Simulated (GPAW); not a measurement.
# NaCl (Fm-3m): dielectric function

Aim: the dielectric function of NaCl (Fm-3m), with and without local fields.

Program: GPAW 26.7.0. Level of theory: PBE and many-body steps on it, plane waves. Results are calculated unless marked as measured.

The database entry behind the starting cell differs from later determinations by our own check (an axis about 0.4 % short against later determinations), so it need not match the best structure at ambient conditions.

### Step 1. Starting point

It takes space group Fm-3m (No. 225, cubic). The conventional cell has a = 5.620 Å, b = 5.620 Å, c = 5.620 Å, α = 90.00°, β = 90.00°, γ = 90.00°. Nearest to Na lie 6 Cl at 2.81 Å. Nearest to Cl lie 6 Na at 2.81 Å. Farther neighbours and most contacts between anions are not listed.

Structure file:

```cif
data_structure
_symmetry_space_group_name_H-M 'Fm-3m'
_symmetry_Int_Tables_number 225
_cell_length_a 5.6200
_cell_length_b 5.6200
_cell_length_c 5.6200
_cell_angle_alpha 90.000
_cell_angle_beta 90.000
_cell_angle_gamma 90.000
_cell_volume 177.50
loop_
_atom_site_label
_atom_site_type_symbol
_atom_site_symmetry_multiplicity
_atom_site_Wyckoff_symbol
_atom_site_fract_x
_atom_site_fract_y
_atom_site_fract_z
_atom_site_occupancy
Na1 Na 4 a 0.00000 0.00000 0.00000 1
Cl1 Cl 4 b 0.50000 0.00000 0.00000 1
```

The cell and positions come from the Crystallography Open Database and are kept as given unless a step says otherwise.

### Step 2. Empty states on the mesh, 10×10×10 mesh, 59 bands

This step: GPAW 26.7.0; DFT, PBE, plane waves, PAW.

The sums over transitions need many empty states on a uniform mesh; this step solves for them.

Contents of run.py:

```python
import json
import numpy as np
from gpaw.mpi import world
from gpaw import GPAW

calc = GPAW('gs.gpw').fixed_density(kpts={'size': (10, 10, 10), 'gamma': True},
    nbands=68,
    convergence={'bands': 59},
    txt='nscf.txt')
calc.write('full.gpw', mode='all')
res = {}
kpts = calc.get_ibz_k_points()
res['kpts'] = kpts
res['eigenvalues'] = [calc.get_eigenvalues(kpt=k) for k in range(len(kpts))]
res['n_electrons'] = calc.get_number_of_electrons()

if world.rank == 0:
    with open('result.json', 'w') as f:
        json.dump(res, f, default=lambda x: x.tolist())
```

Run with:

```
> mpirun -n 4 gpaw python run.py
```

Numbers of over 12 decimals in the logs are rounded to 6 here.

Output:

```text
Diagonalizing LCAO Hamiltonian
Converting LCAO to pw mode
convergence criteria:
- Maximum integral of absolute [eigenst]ate change: 4e-08 eV^2 / valence electron
maximum number of iterations: 100

SCF iterations
|iter     |     time |      energy | eigst |  dens |
|iter:   1|  |             | +4.03 |       |
|iter:   2|  |             | +2.81 |       |
|iter:   3|  |             | +1.44 |       |
[...]
|iter:  12|  |             | -7.00 |       |
|iter:  13|  |             | -7.34 |       |
|iter:  14|  |             | -7.71c|       |
SCF steps: 14
  __  _  _
 | _ |_)|_||  |
 |__||  | ||/\| - 26.7.0

Input parameters:
  mode=PW(ecut=450.000000),
  convergence={'bands': 59},
  gpts=array([20, 20, 20]),
  kpts=MonkhorstPack(size=(10, 10, 10), gamma=True),
  maxiter=100,
  nbands=68,
  occupations=Occupations(name='fermi-dirac', width=0.001, fixmagmom=False),
  parallel={},
  xc=XC(name='PBE')
# Writing to full.gpw (mode='all')
  [... matrices ...]

timing:  # [seconds]
  Total: 0.044  # ━━━━━━━━━━━━━━━━━━━━━━━━━━━━━━━━━━━━━━━━━━━━━━━━━━━━━━━━━━━
```

Run time: 13 s. Hardware: 4 MPI ranks of Intel Xeon Platinum 8559C (Emerald Rapids), shared host; peak memory 0.7 GiB.

Numbers from this step:

```
gap                                                           : 5.159 eV
k of the valence top                                          : 0, 0, 0
k of the conduction bottom                                    : 0, 0, 0
least direct gap                                              : 5.159 eV
k points computed                                             : 47
lowest point of the top converged band, above the valence top : 57.6383 eV
```

On this mesh the gap is 5.159 eV.

### Step 3. RPA response

The response function is computed on a frequency grid, with local fields up to the given cutoff.

This step: linear response, RPA, on PBE, plane waves, PAW.

Contents of run.py:

```python
import json
import numpy as np
from gpaw.mpi import world
from gpaw.response.df import DielectricFunction

df = DielectricFunction('full.gpw',
    ecut=50,
    nbands=59,
    eta=0.2,
    frequencies={'type': 'nonlinear', 'domega0': 0.05, 'omega2': 10.0},
    intraband=False,
    txt='df.txt')
res = {'optical': {}, 'eels': []}
for d in 'x':
    y0, y = df.get_dielectric_function(direction=d, xc='RPA', filename=None)
    res['optical'][d] = [y0.real, y0.imag, y.real, y.imag]
res['w'] = df.get_frequencies()
for q_c in [[0.1, 0, 0], [0.2, 0, 0], [0.5, 0, 0], [0.8, 0, 0], [1.2, 0, 0]]:
    res['eels'].append(df.get_eels_spectrum(q_c=q_c, xc='RPA', filename=None))

if world.rank == 0:
    with open('result.json', 'w') as f:
        json.dump(res, f, default=lambda x: x.tolist())
```

Run with:

```
> mpirun -n 4 gpaw python run.py
```

Output:

```text
Using integrator: PointIntegrator
NonLinearFrequencyDescriptor(from 0.000 to 83.949 eV, 376 points)
Nonperiodic BCs:  [False False False]
Using integrator: PointIntegrator
NonLinearFrequencyDescriptor(from 0.000 to 83.949 eV, 376 points)
Nonperiodic BCs:  [False False False]

Calculating chi0 body with:
    Ground state adapter containing:
    Number of spins: 1
    Number of kpoints: 1000
    Number of irreducible kpoints: 47
    Number of completely occupied states: 7
    Number of partially occupied states: 7
    Occupied states memory: 0.8544921875 M / cpu

    Linear response parametrization:
    q_c: [0.0, 0.0, 0.0]
    Number of frequency points: 376
    Planewave cutoff: 50.0
    Number of bands: 59
    Number of planewaves: 27
    Broadening (eta): 0.2
    comm.size: 4
    kncomm.size: 4
    blockcomm.size: 1

    Memory estimate of potentially large arrays:
        chi0_wGG: 4.182495 M / cpu
Integrating chi0 body.

Symmetries of q_c:
    Direct symmetries (Uq -> q): 48
    Indirect symmetries (TUq -> q): 0
In total 48 allowed symmetries.

  [... matrices ...]
47 groups of equivalent kpoints. 95.3% reduction.

Integral kind: spectral function

Calculating chi0 optical extensions with:
    Ground state adapter containing:
    Number of spins: 1
    Number of kpoints: 1000
    Number of irreducible kpoints: 47
    Number of completely occupied states: 7
    Number of partially occupied states: 7
    Occupied states memory: 0.8544921875 M / cpu

    Linear response parametrization:
    Number of frequency points: 376
    Planewave cutoff: 50.0
    Number of bands: 59
    Number of planewaves: 27
    Broadening (eta): 0.2
Integrating chi0 head and wings.

Symmetries of q_c:
    Direct symmetries (Uq -> q): 48
    Indirect symmetries (TUq -> q): 0
In total 48 allowed symmetries.

  [... matrices ...]
47 groups of equivalent kpoints. 95.3% reduction.

Integral kind: spectral function wings

Calculating chi0 body with:
    Ground state adapter containing:
    Number of spins: 1
    Number of kpoints: 1000
    Number of irreducible kpoints: 47
    Number of completely occupied states: 7
    Number of partially occupied states: 7
    Occupied states memory: 0.8544921875 M / cpu

    Linear response parametrization:
    q_c: [0.1, 0.0, 0.0]
    Number of frequency points: 376
    Planewave cutoff: 50.0
    Number of bands: 59
    Number of planewaves: 36
    Broadening (eta): 0.2
    comm.size: 4
    kncomm.size: 4
    blockcomm.size: 1

    Memory estimate of potentially large arrays:
        chi0_wGG: 7.435546875 M / cpu
Integrating chi0 body.

Symmetries of q_c:
    Direct symmetries (Uq -> q): 6
    Indirect symmetries (TUq -> q): 0
In total 6 allowed symmetries.

  [... matrices ...]
220 groups of equivalent kpoints. 78.0% reduction.

Integral kind: spectral function

[... 4 further calls ...]
```

Run time: 13 s. Hardware: 4 MPI ranks; peak memory 0.98 GiB; 51 s of CPU time.

Numbers from this step:

| Item | Value |
| --- | --- |
| ε at zero frequency | 2.332 |
| the same without local fields | 2.735 |

The static value is 2.33.

The ε₂ has structure finer than the step of the table below, so its rows give means over 1 eV, whole bins alone (the curve runs from 0 to 39.8 eV). Peaks (eV: height): xx, no local fields 9.0: 4.18, 10.8: 4.17; xx, local fields 8.6: 2.68, 11.6: 2.32.

RPA, broadening 0.2 eV. The ε₂ by photon energy; means over each step:

```csv
photon energy (eV),"xx, no local fields","xx, local fields"
1,0.00807,0.00601
2,0.0178,0.0133
3,0.0320,0.0244
4,0.0604,0.0480
5,0.225,0.204
6,0.759,0.708
7,1.45,1.25
8,2.99,2.26
9,3.81,2.38
10,3.72,1.73
11,3.94,2.06
12,2.72,2.03
13,1.74,1.51
14,1.11,1.27
15,0.916,0.888
16,0.764,0.695
17,0.686,0.653
18,0.694,0.627
19,0.489,0.630
20,0.360,0.552
21,0.284,0.538
22,0.173,0.431
23,0.156,0.313
24,0.127,0.344
25,0.106,0.329
26,0.0871,0.343
27,0.0732,0.310
28,0.0929,0.258
29,0.115,0.346
30,0.117,0.268
31,0.101,0.206
32,0.0580,0.142
33,0.0519,0.114
34,0.0540,0.118
35,0.0606,0.108
36,0.0575,0.0774
37,0.0669,0.0693
38,0.0668,0.0646
39,0.0723,0.0658
```

The loss function, xx has structure finer than the step of the table below, so its rows give means over 2 eV, whole bins alone (the curve runs from 0 to 39.8 eV). Peaks (eV: height): 14.8: 0.980, 15.8: 1.19, 17.0: 1.00, 20.0: 0.854, 21.8: 0.960, 29.2: 0.596.

Optical limit, local fields. Table of loss function, xx by energy loss; means over each step:

```csv
energy loss (eV),"loss function, xx"
2,0.00236
4,0.00754
6,0.0610
8,0.171
10,0.320
12,0.450
14,0.761
16,0.893
18,0.750
20,0.773
22,0.788
24,0.531
26,0.526
28,0.449
30,0.526
32,0.297
34,0.201
36,0.134
38,0.0951
```

The -Im 1/eps(q) has structure finer than the step of the table below, so its rows give means over 1 eV, whole bins alone (the curve runs from 0 to 39.8 eV). Peaks (eV: height): q = 0.194 1/A 14.8: 0.956, 15.8: 1.08, 17.0: 0.931, 22.0: 0.942; q = 0.387 1/A 15.8: 0.946, 21.8: 0.944, 29.4: 0.525; q = 0.968 1/A 15.8: 0.501, 20.0: 0.767, 22.0: 0.869; q = 1.549 1/A 21.8: 0.583, 24.0: 0.622, 26.8: 0.587, 29.4: 0.640; q = 2.324 1/A 30.4: 0.369, 34.8: 0.413, 38.8: 0.328.

RPA, local fields; q along the first reciprocal vector. Table of -Im 1/eps(q) by energy loss; means over each step:

```csv
energy loss (eV),q = 0.194 1/A,q = 0.387 1/A,q = 0.968 1/A,q = 1.549 1/A,q = 2.324 1/A
1,0.00104,9.5e-4,5.8e-4,3.2e-4,1.7e-4
2,0.00221,0.00200,0.00120,6.7e-4,3.6e-4
3,0.00372,0.00333,0.00193,0.00107,5.7e-4
4,0.00620,0.00531,0.00285,0.00158,8.7e-4
5,0.0173,0.0106,0.00422,0.00248,0.00141
6,0.0594,0.0438,0.00715,0.00579,0.00389
7,0.0905,0.0819,0.0187,0.0114,0.00837
8,0.154,0.139,0.0651,0.0229,0.0193
9,0.270,0.226,0.116,0.0465,0.0467
10,0.312,0.290,0.153,0.0912,0.0602
11,0.329,0.353,0.255,0.140,0.0651
12,0.429,0.414,0.385,0.187,0.0739
13,0.577,0.543,0.345,0.169,0.0693
14,0.723,0.669,0.373,0.158,0.0529
15,0.881,0.815,0.433,0.166,0.0636
16,0.905,0.830,0.420,0.179,0.0785
17,0.816,0.692,0.354,0.194,0.0783
18,0.678,0.663,0.475,0.194,0.0793
19,0.785,0.775,0.580,0.268,0.0880
20,0.808,0.805,0.726,0.328,0.0874
21,0.786,0.823,0.708,0.425,0.126
22,0.875,0.883,0.857,0.535,0.154
23,0.606,0.669,0.782,0.497,0.188
24,0.563,0.614,0.742,0.581,0.194
25,0.512,0.545,0.683,0.514,0.201
26,0.519,0.518,0.580,0.523,0.206
27,0.527,0.530,0.571,0.550,0.254
28,0.392,0.404,0.489,0.460,0.246
29,0.496,0.462,0.475,0.554,0.323
30,0.494,0.479,0.504,0.570,0.355
31,0.401,0.388,0.426,0.490,0.358
32,0.277,0.271,0.305,0.421,0.341
33,0.194,0.198,0.268,0.376,0.329
34,0.195,0.204,0.254,0.388,0.378
35,0.179,0.190,0.232,0.348,0.402
36,0.126,0.136,0.174,0.264,0.326
37,0.104,0.111,0.143,0.221,0.266
38,0.0907,0.0948,0.125,0.203,0.281
39,0.0920,0.0996,0.129,0.205,0.311
```

### Step 4. ALDA response

This step: linear response, ALDA, on PBE, plane waves, PAW.

Edit run.py of step 3 so:

```diff
@@ -14,7 +14,7 @@
 for d in 'x':
-    y0, y = df.get_dielectric_function(direction=d, xc='RPA', filename=None)
+    y0, y = df.get_dielectric_function(direction=d, xc='ALDA', filename=None)
     res['optical'][d] = [y0.real, y0.imag, y.real, y.imag]
 res['w'] = df.get_frequencies()
-for q_c in [[0.1, 0, 0], [0.2, 0, 0], [0.5, 0, 0], [0.8, 0, 0], [1.2, 0, 0]]:
-    res['eels'].append(df.get_eels_spectrum(q_c=q_c, xc='RPA', filename=None))
+for q_c in [[0.5, 0, 0]]:
+    res['eels'].append(df.get_eels_spectrum(q_c=q_c, xc='ALDA', filename=None))
```

Run with:

```
> mpirun -n 4 gpaw python run.py
```

Output:

```text
Using integrator: PointIntegrator
NonLinearFrequencyDescriptor(from 0.000 to 83.949 eV, 376 points)
Nonperiodic BCs:  [False False False]
Using integrator: PointIntegrator
NonLinearFrequencyDescriptor(from 0.000 to 83.949 eV, 376 points)
Nonperiodic BCs:  [False False False]

Calculating chi0 body with:
    Ground state adapter containing:
    Number of spins: 1
    Number of kpoints: 1000
    Number of irreducible kpoints: 47
    Number of completely occupied states: 7
    Number of partially occupied states: 7
    Occupied states memory: 0.8544921875 M / cpu

    Linear response parametrization:
    q_c: [0.0, 0.0, 0.0]
    Number of frequency points: 376
    Planewave cutoff: 50.0
    Number of bands: 59
    Number of planewaves: 27
    Broadening (eta): 0.2
    comm.size: 4
    kncomm.size: 4
    blockcomm.size: 1

    Memory estimate of potentially large arrays:
        chi0_wGG: 4.182495 M / cpu
Integrating chi0 body.

Symmetries of q_c:
    Direct symmetries (Uq -> q): 48
    Indirect symmetries (TUq -> q): 0
In total 48 allowed symmetries.

  [... matrices ...]
47 groups of equivalent kpoints. 95.3% reduction.

Integral kind: spectral function

Calculating chi0 optical extensions with:
    Ground state adapter containing:
    Number of spins: 1
    Number of kpoints: 1000
    Number of irreducible kpoints: 47
    Number of completely occupied states: 7
    Number of partially occupied states: 7
    Occupied states memory: 0.8544921875 M / cpu

    Linear response parametrization:
    Number of frequency points: 376
    Planewave cutoff: 50.0
    Number of bands: 59
    Number of planewaves: 27
    Broadening (eta): 0.2
Integrating chi0 head and wings.

Symmetries of q_c:
    Direct symmetries (Uq -> q): 48
    Indirect symmetries (TUq -> q): 0
[...]
(l,m)   max weight  avg weight  included
      (0,0)   1.00000000  0.99991613  yes
      (1,-1)  0.00000000  0.00000000  yes
      (1,0)   0.00000000  0.00000000  yes
[...]
In total: 1.000000 of the surface norm square is covered on average
      In total: 1.000000 of the surface norm square could be covered on average

    RSHE of atom 1
      (l,m)   max weight  avg weight  included
[...]
In total: 1.0 of the surface norm square is covered on average
      In total: 1.0 of the surface norm square could be covered on average

  [... matrices ...]

Calculating chi0 body with:
    Ground state adapter containing:
    Number of spins: 1
    Number of kpoints: 1000
    Number of irreducible kpoints: 47
    Number of completely occupied states: 7
    Number of partially occupied states: 7
    Occupied states memory: 0.8544921875 M / cpu

    Linear response parametrization:
    q_c: [0.5, 0.0, 0.0]
    Number of frequency points: 376
    Planewave cutoff: 50.0
    Number of bands: 59
    Number of planewaves: 34
    Broadening (eta): 0.2
    comm.size: 4
    kncomm.size: 4
    blockcomm.size: 1

    Memory estimate of potentially large arrays:
        chi0_wGG: 6.63232421875 M / cpu
Integrating chi0 body.

Symmetries of q_c:
    Direct symmetries (Uq -> q): 12
    Indirect symmetries (TUq -> q): 0
In total 12 allowed symmetries.

  [... matrices ...]
116 groups of equivalent kpoints. 88.4% reduction.

Integral kind: spectral function

Calculating ALDA kernel
Calculating f(G)
    Calculating PAW corrections

    RSHE of atom 0
      (l,m)   max weight  avg weight  included
[...]
[... further lines of this kind ...]
      In total: 1.000000 of the surface norm square is covered on average
      In total: 1.000000 of the surface norm square could be covered on average

    RSHE of atom 1
      (l,m)   max weight  avg weight  included
[...]
(4,-2)  0.00000000  0.00000000  yes
      (4,-1)  0.00000000  0.00000000  yes
      In total: 1.0 of the surface norm square is covered on average
      In total: 1.0 of the surface norm square could be covered on average
```

The job ended after 6.3 s (4 MPI ranks; peak memory 1.1 GiB).

Numbers from this step:

- ε at zero frequency: 2.436
- the same without local fields: 2.735

The static value is 2.44.

The ε₂ has structure finer than the step of the table below, so its rows give means over 2 eV, whole bins alone (the curve runs from 0 to 39.8 eV). Peaks (eV: height): xx, no local fields 9.0: 4.18, 10.8: 4.17; xx, local fields 8.4: 2.85, 11.6: 2.58.

ALDA, broadening 0.2 eV. Table of ε₂ by photon energy; means over each step:

```csv
photon energy (eV),"xx, no local fields","xx, local fields"
2,0.0183,0.0152
4,0.0698,0.0631
6,0.744,0.769
8,2.93,2.36
10,3.80,2.08
12,2.77,2.19
14,1.18,1.27
16,0.805,0.795
18,0.634,0.673
20,0.372,0.562
22,0.188,0.410
24,0.130,0.338
26,0.0881,0.297
28,0.0939,0.239
30,0.116,0.188
32,0.0634,0.0960
34,0.0559,0.0810
36,0.0606,0.0655
38,0.0671,0.0648
```

### Step 5. RPA response, local-field cutoff (10×10×10 mesh, 59 bands, screening to 15 eV, broadening 0.2 eV)

This step: linear response, RPA, on PBE, plane waves, PAW.

Edit run.py of step 4 so:

```diff
@@ -6,3 +6,3 @@
 df = DielectricFunction('full.gpw',
-    ecut=50,
+    ecut=15,
     nbands=59,
@@ -14,3 +14,3 @@
 for d in 'x':
-    y0, y = df.get_dielectric_function(direction=d, xc='ALDA', filename=None)
+    y0, y = df.get_dielectric_function(direction=d, xc='RPA', filename=None)
     res['optical'][d] = [y0.real, y0.imag, y.real, y.imag]
@@ -18,3 +18,3 @@
 for q_c in [[0.5, 0, 0]]:
-    res['eels'].append(df.get_eels_spectrum(q_c=q_c, xc='ALDA', filename=None))
+    res['eels'].append(df.get_eels_spectrum(q_c=q_c, xc='RPA', filename=None))
```

Run with:

```
> mpirun -n 4 gpaw python run.py
```

Output:

```text
Using integrator: PointIntegrator
NonLinearFrequencyDescriptor(from 0.000 to 83.949 eV, 376 points)
Nonperiodic BCs:  [False False False]
Using integrator: PointIntegrator
NonLinearFrequencyDescriptor(from 0.000 to 83.949 eV, 376 points)
Nonperiodic BCs:  [False False False]

Calculating chi0 body with:
    Ground state adapter containing:
    Number of spins: 1
    Number of kpoints: 1000
    Number of irreducible kpoints: 47
    Number of completely occupied states: 7
    Number of partially occupied states: 7
    Occupied states memory: 0.8544921875 M / cpu

    Linear response parametrization:
    q_c: [0.0, 0.0, 0.0]
    Number of frequency points: 376
    Planewave cutoff: 15.0
    Number of bands: 59
    Number of planewaves: 9
    Broadening (eta): 0.2
    comm.size: 4
    kncomm.size: 4
    blockcomm.size: 1

    Memory estimate of potentially large arrays:
        chi0_wGG: 0.464722 M / cpu
Integrating chi0 body.

Symmetries of q_c:
    Direct symmetries (Uq -> q): 48
    Indirect symmetries (TUq -> q): 0
In total 48 allowed symmetries.

  [... matrices ...]
47 groups of equivalent kpoints. 95.3% reduction.

Integral kind: spectral function

Calculating chi0 optical extensions with:
    Ground state adapter containing:
    Number of spins: 1
    Number of kpoints: 1000
    Number of irreducible kpoints: 47
    Number of completely occupied states: 7
    Number of partially occupied states: 7
    Occupied states memory: 0.8544921875 M / cpu

    Linear response parametrization:
    Number of frequency points: 376
    Planewave cutoff: 15.0
    Number of bands: 59
    Number of planewaves: 9
    Broadening (eta): 0.2
Integrating chi0 head and wings.

Symmetries of q_c:
    Direct symmetries (Uq -> q): 48
    Indirect symmetries (TUq -> q): 0
In total 48 allowed symmetries.

  [... matrices ...]
47 groups of equivalent kpoints. 95.3% reduction.

Integral kind: spectral function wings

Calculating chi0 body with:
    Ground state adapter containing:
    Number of spins: 1
    Number of kpoints: 1000
    Number of irreducible kpoints: 47
    Number of completely occupied states: 7
    Number of partially occupied states: 7
    Occupied states memory: 0.8544921875 M / cpu

    Linear response parametrization:
    q_c: [0.5, 0.0, 0.0]
    Number of frequency points: 376
    Planewave cutoff: 15.0
    Number of bands: 59
    Number of planewaves: 8
    Broadening (eta): 0.2
    comm.size: 4
    kncomm.size: 4
    blockcomm.size: 1

    Memory estimate of potentially large arrays:
        chi0_wGG: 0.3671875 M / cpu
Integrating chi0 body.

Symmetries of q_c:
    Direct symmetries (Uq -> q): 12
    Indirect symmetries (TUq -> q): 0
In total 12 allowed symmetries.

  [... matrices ...]
116 groups of equivalent kpoints. 88.4% reduction.

Integral kind: spectral function
```

The job ended after 5.3 s (4 MPI ranks; peak memory 0.91 GiB).

Numbers from this step:

```
ε at zero frequency           : 2.423
the same without local fields : 2.735
```

The static value is 2.42.

(Continued in part 2 of 2.)

[Paths, hosts, dates, memory and timing lines, banners, echoed tables and standing remarks are left out of the program output.]

[Logs are printed without paths, hosts, clocks, repeated set-up lines and the standing remarks that a program may print on its own settings, such as how far it seeks lower states.]

[Runs of the session that timed out or met a known fault of the program may be left out.]

[Hosts, paths, dates, database ids (printed as entryN), source tags and the programs' standing remarks are cut or masked in the printed files.]
